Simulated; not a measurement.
## ZnSe (Stilleite, F-43m): optical mode 2 T2, singlet against strain, fitted and tested on a withheld row

System: ZnSe (Stilleite, F-43m), 1 Zn and 1 Se in the cell. From the study “ZnSe (Stilleite, F-43m): modes against biaxial strain in the (111) plane”.

Method: DFT LDA, scalar-relativistic, plane waves, PAW; PAW set soft_1. Settings shared by all rows: cutoff 420 eV. With the field response the log warns that the k mesh is coarse for the force constants too, so the frequencies are to be taken as unconverged. These are harmonic frequencies at zero temperature: anharmonic shifts, linewidths and thermal expansion are left out. The PAW files were made for PBE; the program adapts parts of them to the functional of the run, but their partial waves stay those of PBE, an approximation that was not tested in this session. Only the zone centre was solved, so an instability at another wavevector cannot show here.

Without the LO-TO term; optical modes are counted from below at rest and tracked from member to member by their patterns, and modes that stay within 0.3 cm⁻¹ of each other stand once; labels, where given, are those at rest; the edges not held and the atoms are relaxed in each cell.

Results; the value marked ? is withheld:

```tsv
strain (%)	optical mode 2 T2, singlet (cm⁻¹)
-4	235.59
-3	230.29
-2	225.53
-1	221.37
0	?
1	214.85
2	212.51
3	210.69
4	209.40
```

**Question.** Fit the rows given and predict the optical mode 2 T2, singlet at strain = 0 %.

**Law.** A mode that keeps its pattern shifts smoothly with strain, linearly at first; a cubic holds the slope and its change. In symbols, ω = c0 + c1 x + c2 x² + c3 x³, x in %, with optical mode 2 T2, singlet in cm⁻¹.

**Fit.** Least squares on 8 rows gives c0 = 217.839, c1 = -3.2536, c2 = 0.29192 and c3 = -0.0012795.

```tsv
strain (%)	computed	fit	computed − fit
-4	235.59	235.606	-0.016
-3	230.29	230.262	0.028
-2	225.53	225.524	0.006
-1	221.37	221.386	-0.016
1	214.85	214.876	-0.026
2	212.51	212.489	0.021
3	210.69	210.671	0.019
4	209.40	209.413	-0.013
```

At zero strain the mode shifts by -3.25 cm⁻¹, or -1.49 %, for each percent of strain.

**Prediction.** At strain = 0 % the law predicts 217.839 cm⁻¹. The computed value is 217.80 cm⁻¹, 0.039 below the prediction (under 0.1 % of it). The row lies between fitted rows, so this is an interpolation. The miss is 2 times the rms residual of the fit, 0.019.

Measured cost of this study's runs, whether or not they are used above (LDA, ZnSe, 2 atoms, cutoff 420 eV), all on 4 threads of Arm Neoverse V2, shared host:

| run | k-mesh | runs | wall time |
| --- | --- | --- | --- |
| cell relaxation | 8×8×8 | 1 | 3.3 s |
| cell relaxation | 12×12×12 | 9 | 3.2 to 20 s each |
| DFPT phonons | 12×12×12 | 9 | 46 to 64 s each |

[Logs are printed without paths, hosts, clocks, repeated set-up lines and the standing remarks that a program may print on its own settings, such as how far it seeks lower states.]

[Hosts, paths, dates, database ids (printed as entryN), source tags and the programs' standing remarks are cut or masked in the printed files.]
